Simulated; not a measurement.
## Collinear magnetic orders of hypothetical CrNiSe2: cost of one run

PBE; plane-wave spin-polarised DFT, collinear, default PAW files, self-consistent single point. The cell holds 8 atoms.

The cell is doubled to 8 atoms to hold this order.

The input, input.yaml:

```yaml
crystal:
  lattice:
    - [1.80319909, 1.04107748, 7.32462304]
    - [-3.60639818, 2.08215496, 14.64924608]
    - [-1.80319909, -1.04107748, 14.64924608]
  atoms:
    - { symbol: Cr, position: [0.5, 0.0, 0.5], spin: 3.0 }
    - { symbol: Cr, position: [0.5, 0.5, 0.5], spin: -3.0 }
    - { symbol: Ni, position: [0.0, 0.0, 0.0], spin: 2.0 }
    - { symbol: Ni, position: [0.0, 0.5, 0.0], spin: -2.0 }
    - { symbol: Se, position: [0.89719677, 0.0, 0.89719677] }
    - { symbol: Se, position: [0.89719677, 0.5, 0.89719677] }
    - { symbol: Se, position: [0.10280323, 0.0, 0.10280323] }
    - { symbol: Se, position: [0.10280323, 0.5, 0.10280323] }
magnetization:
  spin_polarized: true
kpoints:
  mp_grid: { grid: [10, 5, 10] }
hamiltonian:
  xc: pbe
scf:
  occupations: { method: fermi_dirac, width: 0.05 }
  lower_state_search: "off"
checkpoint:
  write: ground.run
  compress: false
  write_wavefunctions: false
  write_every: 100000
```

On the command line:

```sh
dft run input.yaml --threads 2 --pin off --max-ram 5120MiB --backend cpu --events-out ev --progress --plain --runs-dir out
```

The cutoff in use is 420 eV. For reference, a run of the same kind (4 atoms, 116 k-points, 42 bands, 1,603 plane waves and two spins; 19 SCF cycles) took 36 s and 0.75 GiB on the same hardware.

What time and memory should one allow on 2 threads of Arm Neoverse V1, shared host?

A cutoff of 420 eV is a sphere of radius 10.5 Å⁻¹, so a cell of 165 Å³ holds about V·G³/6π² = 3,225 plane waves. Symmetry cuts the 10×5×10 mesh from 500 to 156 points. The run has 156 k-points, 83 bands, 3,201 plane waves and two spins. Taking the work of a cycle as k-points × spins × bands × plane waves, that is 5.3 times the reference, or 3.2 min at the reference's 19 cycles. The run needed 23 SCF cycles, which makes it about 3.9 min. One copy of the wavefunctions takes 1.2 GiB at 16 bytes a coefficient, against 0.23 GiB in the reference; grids, projectors and work arrays come on top. Measured: about 2.2 min, with a peak of 2.6 GiB. The run was quicker than this simple count says.

[Logs and program files are shortened in this print: banners, set-up blocks, solver, clock and traceback lines can be left out without a mark of their own.]

[Logs are printed without paths, hosts, clocks, repeated set-up lines and the standing remarks that a program may print on its own settings, such as how far it seeks lower states.]

[Hosts, paths, dates, database ids (printed as entryN), source tags and the programs' standing remarks are cut or masked in the printed files.]

[Where a cell is said to come from a database of computed structures, the database is the Materials Project.]
